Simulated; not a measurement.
# T-CdI2: band edges from 2 to 3 sheets (PBE)

How do the band edges of T-CdI2 move as sheets are stacked?

All values are computed: unnamed code, PBE, plane waves, scalar-relativistic unless marked; slabs or sheets with vacuum, the vacuum level from the planar mean of the electrostatic potential.

| sheets | ionisation potential (eV) | affinity (eV) | gap (eV) | gap on the path |
| --- | --- | --- | --- | --- |
| 2 | 6.26 | 3.90 | 2.36 | indirect, from a point between Γ and M to M |
| 3 | 6.26 | 3.91 | 2.35 | indirect, from a point between Γ and M to M |
| crystal, unrelaxed | - | - | 2.40 | - |

From 2 to 3 sheets the gap goes from 2.36 to 2.35 eV: the valence top moves down by 0.00 eV and the conduction bottom down by 0.01 eV. So the edges barely feel the neighbouring sheet. The crystal's gap exceeds the thickest stack's, against the trend; it was read on a coarse mesh for unrelaxed positions, which can miss the edges.

Kohn–Sham gaps are too small, and the added screening by further sheets, which shifts true quasiparticle edges, is missing.

Wall times in the study that this comes from, which may hold more runs than are used here (CdI2, cutoff 420 eV), on shared hosts:

| run | level | atoms | k-mesh | dense mesh | hardware | wall time |
| --- | --- | --- | --- | --- | --- | --- |
| SCF, fields at the nuclei and DOS | PBE | 3 | 6×6×4 | 12×12×6 | 4 threads of Intel Xeon Platinum 8488C (Sapphire Rapids) | 4.4 s |
| relaxation of atoms | PBE+D3(BJ) | 6 | 6×6×1 | – | 4 threads of Intel Xeon Platinum 8488C (Sapphire Rapids) | 5.8 s |
| SCF, states at listed k-points, fields at the nuclei and DOS | PBE | 6 | 6×6×1 | – | 4 threads of Intel Xeon Platinum 8488C (Sapphire Rapids) | 14 s |
| relaxation of atoms | PBE+D3(BJ) | 9 | 6×6×1 | – | 4 threads of Arm Neoverse V2 | 17 s |
| SCF, states at listed k-points and DOS | PBE | 9 | 6×6×1 | – | 4 threads of Arm Neoverse V2 | 34 s |
